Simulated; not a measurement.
## Magnetic state of GdOF from several starts

Aim: find out whether GdOF carries moments, and which collinear order costs least.

Calculated with an electronic-structure code; PBEsol with U = 6 eV on Gd f; plane-wave spin-polarised DFT, collinear, default PAW files, self-consistent single point.

This is a report of a sequence of runs, with most program output left out.

In doubt: couplings from runs with rigid moments are approximate, which bears on exchange couplings and what follows from them.

## (1) The starting structure

It takes space group R-3m (No. 166, trigonal). The conventional cell has a = 3.861 Å, b = 3.861 Å, c = 19.259 Å, α = 90.00°, β = 90.00°, γ = 120.00°. Gd has 4 O at 2.30 to 2.31 Å and 4 F at 2.47 Å nearest. O has 4 Gd at 2.30 to 2.31 Å nearest. Nearest to F lie 4 Gd at 2.47 Å. Farther neighbours and most contacts between anions are not listed.

## (2) Order 1, typed as ferro ++

The first start has every moment pointing the same way.

Contents of input.yaml:

```yaml
crystal:
  lattice:
    - [1.9303705887, 1.114499979, 6.41973403]
    - [-1.9303705887, 1.114499979, 6.41973403]
    - [0.0, -2.228999958, 6.41973403]
  atoms:
    - { symbol: Gd, position: [0.24153413, 0.24153413, 0.24153413], spin: 7.0 }
    - { symbol: Gd, position: [0.75846587, 0.75846587, 0.75846587], spin: 7.0 }
    - { symbol: O, position: [0.12183246, 0.12183246, 0.12183246] }
    - { symbol: O, position: [0.87816754, 0.87816754, 0.87816754] }
    - { symbol: F, position: [0.36995057, 0.36995057, 0.36995057] }
    - { symbol: F, position: [0.63004943, 0.63004943, 0.63004943] }
magnetization:
  spin_polarized: true
kpoints:
  mp_grid: { grid: [8, 8, 8] }
hamiltonian:
  xc: pbesol
  hubbard:
    sites: [{ species: Gd, l: f, u_eff: 6.0 }]
    projectors: ortho-atomic
scf:
  occupations: { method: fermi_dirac, width: 0.1 }
  lower_state_search: "off"
checkpoint:
  write: ground.run
  compress: false
  write_wavefunctions: false
  write_every: 100000
```

Started as:

```console
$ dft run input.yaml --threads 4 --pin off --max-ram 8192MiB --backend cpu --events-out ev --progress --plain --runs-dir out
```

The job ended after 11 s (4 threads of Intel Xeon Platinum 8488C (Sapphire Rapids), shared host; peak memory 0.78 GiB).

Site moment by atom:

| atom | site moment (μB) |
| --- | --- |
| Gd1 | 6.86 |
| Gd2 | 6.86 |
| O3 | -0.03 |
| O4 | -0.03 |
| F5 | 0.00 |
| F6 | 0.00 |

The run ends ferromagnetic, with moments up to 6.86 μB.

## (3) Start 2: antiferro +−

Opposed moments come next; the k mesh has the same density, so that energies compare.

Changes to input.yaml since step 2:

```diff
@@ -7,3 +7,3 @@
     - { symbol: Gd, position: [0.24153413, 0.24153413, 0.24153413], spin: 7.0 }
-    - { symbol: Gd, position: [0.75846587, 0.75846587, 0.75846587], spin: 7.0 }
+    - { symbol: Gd, position: [0.75846587, 0.75846587, 0.75846587], spin: -7.0 }
     - { symbol: O, position: [0.12183246, 0.12183246, 0.12183246] }
```

Wall time 17 s (4 threads); peak memory 0.77 GiB.

Site moment by atom:

| atom | site moment (μB) |
| --- | --- |
| Gd1 | 6.86 |
| Gd2 | -6.86 |
| O3 | 0.02 |
| O4 | -0.02 |
| F5 | 0.00 |
| F6 | 0.00 |

The run ends antiferromagnetic, with moments up to 6.86 μB, 0.383 meV an atom below the first run in free energy.

## (4) Run 3 (antiferro q=(1/2,1/2,1/2) +−−+)

Wavevectors q are in fractions of the reciprocal vectors of the first cell as typed.

This order needs a doubled cell of 12 atoms.

input.yaml, the sections that differ from step 3:

```yaml
crystal:
  lattice:
    - [3.8607411774, 2.228999958, 12.83946806]
    - [0.0, 2.228999958, 12.83946806]
    - [1.9303705887, -1.114499979, 12.83946806]
  atoms:
    - { symbol: Gd, position: [0.879232935, 0.24153413, 0.24153413], spin: 7.0 }
    - { symbol: Gd, position: [0.379232935, 0.24153413, 0.24153413], spin: -7.0 }
    - { symbol: Gd, position: [0.620767065, 0.75846587, 0.75846587], spin: -7.0 }
    - { symbol: Gd, position: [0.120767065, 0.75846587, 0.75846587], spin: 7.0 }
    - { symbol: O, position: [0.93908377, 0.12183246, 0.12183246] }
    - { symbol: O, position: [0.43908377, 0.12183246, 0.12183246] }
    - { symbol: O, position: [0.56091623, 0.87816754, 0.87816754] }
    - { symbol: O, position: [0.06091623, 0.87816754, 0.87816754] }
    - { symbol: F, position: [0.815024715, 0.36995057, 0.36995057] }
    - { symbol: F, position: [0.315024715, 0.36995057, 0.36995057] }
    - { symbol: F, position: [0.684975285, 0.63004943, 0.63004943] }
    - { symbol: F, position: [0.184975285, 0.63004943, 0.63004943] }
kpoints:
  mp_grid: { grid: [4, 8, 8] }
# magnetization, hamiltonian, scf, checkpoint: as in step 3
```

Wall time 17 s (4 threads); peak memory 1.9 GiB.

Site moment by atom:

| atom | site moment (μB) |
| --- | --- |
| Gd1 | 6.86 |
| Gd2 | -6.86 |
| Gd3 | -6.86 |
| Gd4 | 6.86 |
| O5 | 0.02 |
| O6 | -0.02 |
| O7 | -0.02 |
| O8 | 0.02 |
| F9 | 0.00 |
| F10 | 0.00 |
| F11 | 0.00 |
| F12 | 0.00 |

The run ends antiferromagnetic, with moments up to 6.86 μB, 0.442 meV an atom below the first run in free energy.

## (5) Run 4 (antiferro q=(0,1/2,1/2) +−−+)

A self-consistent run from these starting moments shows which magnetic state they lead to.

This order needs a doubled cell of 12 atoms.

This run holds the same structure in another cell (a 13.591 → 6.796 Å, b 13.032 → 13.591 Å, α 17.0 → 16.5°, β 16.5 → 29.0°, γ 16.5 → 33.0°).

input.yaml, the sections that differ from step 4:

```yaml
crystal:
  lattice:
    - [1.9303705887, 1.114499979, 6.41973403]
    - [-3.8607411774, 2.228999958, 12.83946806]
    - [-1.9303705887, -1.114499979, 12.83946806]
  atoms:
    - { symbol: Gd, position: [0.24153413, 0.0, 0.24153413], spin: 7.0 }
    - { symbol: Gd, position: [0.24153413, 0.5, 0.24153413], spin: -7.0 }
    - { symbol: Gd, position: [0.75846587, 0.0, 0.75846587], spin: -7.0 }
    - { symbol: Gd, position: [0.75846587, 0.5, 0.75846587], spin: 7.0 }
    - { symbol: O, position: [0.12183246, 0.0, 0.12183246] }
    - { symbol: O, position: [0.12183246, 0.5, 0.12183246] }
    - { symbol: O, position: [0.87816754, 0.0, 0.87816754] }
    - { symbol: O, position: [0.87816754, 0.5, 0.87816754] }
    - { symbol: F, position: [0.36995057, 0.0, 0.36995057] }
    - { symbol: F, position: [0.36995057, 0.5, 0.36995057] }
    - { symbol: F, position: [0.63004943, 0.0, 0.63004943] }
    - { symbol: F, position: [0.63004943, 0.5, 0.63004943] }
kpoints:
  mp_grid: { grid: [8, 4, 8] }
# magnetization, hamiltonian, scf, checkpoint: as in step 4
```

Wall time 30 s (4 threads); peak memory 2.5 GiB.

The run ends antiferromagnetic, with moments up to 6.86 μB, 0.215 meV an atom below the first run in free energy.

## (6) Run 5 (antiferro q=(0,0,1/2) +−+−)

The cell is doubled to 12 atoms to hold this order.

This run holds the same structure in another cell (b 13.591 → 6.796 Å, c 13.032 → 13.591 Å, α 16.5 → 33.0°, β 29.0 → 33.0°).

input.yaml, the sections that differ from step 5:

```yaml
crystal:
  lattice:
    - [1.9303705887, 1.114499979, 6.41973403]
    - [-1.9303705887, 1.114499979, 6.41973403]
    - [0.0, -4.457999916, 12.83946806]
  atoms:
    - { symbol: Gd, position: [0.24153413, 0.24153413, 0.120767065], spin: 7.0 }
    - { symbol: Gd, position: [0.24153413, 0.24153413, 0.620767065], spin: -7.0 }
    - { symbol: Gd, position: [0.75846587, 0.75846587, 0.379232935], spin: 7.0 }
    - { symbol: Gd, position: [0.75846587, 0.75846587, 0.879232935], spin: -7.0 }
    - { symbol: O, position: [0.12183246, 0.12183246, 0.06091623] }
    - { symbol: O, position: [0.12183246, 0.12183246, 0.56091623] }
    - { symbol: O, position: [0.87816754, 0.87816754, 0.43908377] }
    - { symbol: O, position: [0.87816754, 0.87816754, 0.93908377] }
    - { symbol: F, position: [0.36995057, 0.36995057, 0.184975285] }
    - { symbol: F, position: [0.36995057, 0.36995057, 0.684975285] }
    - { symbol: F, position: [0.63004943, 0.63004943, 0.315024715] }
    - { symbol: F, position: [0.63004943, 0.63004943, 0.815024715] }
kpoints:
  mp_grid: { grid: [8, 8, 4] }
# magnetization, hamiltonian, scf, checkpoint: as in step 5
```

The job ended after 26 s (4 threads; peak memory 2.2 GiB).

The run ends antiferromagnetic, with moments up to 6.86 μB, 0.350 meV an atom below the first run in free energy.

## (7) The states side by side

Lowest of the starts tried; no proof of the ground state. Ranking, by row:

| typed order | final state | order kept | energy over the lowest (meV an atom) | energy (meV a magnetic atom) | largest moment (μB) | net moment (μB a cell) | atoms |
| --- | --- | --- | --- | --- | --- | --- | --- |
| antiferro q=(1/2,1/2,1/2) +--+ | antiferromagnetic | yes | 0 | 0 | 6.858 | 0 | 12 |
| antiferro +- | antiferromagnetic | yes | 0.059 | 0.177 | 6.857 | 0 | 6 |
| antiferro q=(0,0,1/2) +-+- | antiferromagnetic | yes | 0.092 | 0.276 | 6.858 | 0 | 12 |
| antiferro q=(0,1/2,1/2) +--+ | antiferromagnetic | yes | 0.227 | 0.681 | 6.857 | 0 | 12 |
| ferro ++ | ferromagnetic | yes | 0.442 | 1.325 | 6.857 | 14 | 6 |

## (8) Do the couplings give these energies?

Couplings from a run on the lowest state (rigid moments), the nearest shells, then any above a tenth of the largest J:

| pair | distance (Å) | mean J (meV) | range within the shell (meV) |
| --- | --- | --- | --- |
| Gd–Gd | 3.64 | -0.224 | 0 |
| Gd–Gd | 3.86 | -0.0392 | 0 |
| Gd–Gd | 4.18 | 0.0248 | 0 |
| Gd–Gd | 5.31 | -0.00124 | 0 |
| Gd–Gd | 5.69 | -0.00104 | 0 |
| Gd–Gd | 6.56 | 2.4e-4 | 0 |
| Gd–Gd | 6.69 | 5.3e-4 | 0 |
| Gd–Gd | 6.80 | 1.6e-4 | 0 |

With E = −Σ J e·e over ordered pairs, summed pair by pair out to 10.13 Å, the orders cost (meV a magnetic atom):

| typed order | self-consistent | from the couplings |
| --- | --- | --- |
| antiferro q=(1/2,1/2,1/2) +--+ | 0.0 | 0.0 |
| antiferro +- | 0.2 | 0.1 |
| antiferro q=(0,0,1/2) +-+- | 0.3 | 0.2 |
| antiferro q=(0,1/2,1/2) +--+ | 0.7 | 0.6 |
| ferro ++ | 1.3 | 1.4 |

## (9) Summary of results

- lowest state found: antiferromagnetic (typed antiferro q=(1/2,1/2,1/2) +−−+)
- largest site moment in that state: 6.86 μB
- net moment a cell in that state: 0 μB
- next state: antiferromagnetic, 0.177 meV a magnetic atom higher

Of the runs that finished, the antiferromagnetic state from the start «antiferro q=(1/2,1/2,1/2) +−−+» lies lowest, with moments up to 6.86 μB, 0.18 meV a magnetic atom below the next, another antiferromagnetic state. The two lowest states lie so close that the mesh, the functional or spin–orbit coupling could swap them. The moments on Gd change by no more than 1 % between the orders, so they keep their size. The couplings rank the orders as the self-consistent runs do; the largest miss is 0.0868 meV, on an order at 0.276 meV.

What this leaves open: Only 5 distinct collinear end states were compared; further patterns, canted and longer-period orders are not in the ranking. The cell is a computed entry of a database, at its computed volume; whether it is the phase that this substance takes at low temperature was not checked, so the results belong to this structure alone. The program's own search for lower states was off in the run that this rests on. The 4f shell is half filled, so it carries no orbital moment to first order.

[Logs and program files are shortened in this print: banners, set-up blocks, solver, clock and traceback lines can be left out without a mark of their own.]

[Logs are printed without paths, hosts, clocks, repeated set-up lines and the standing remarks that a program may print on its own settings, such as how far it seeks lower states.]

[Hosts, paths, dates, database ids (printed as entryN), source tags and the programs' standing remarks are cut or masked in the printed files.]

[Where a cell is said to come from a database of computed structures, the database is the Materials Project.]
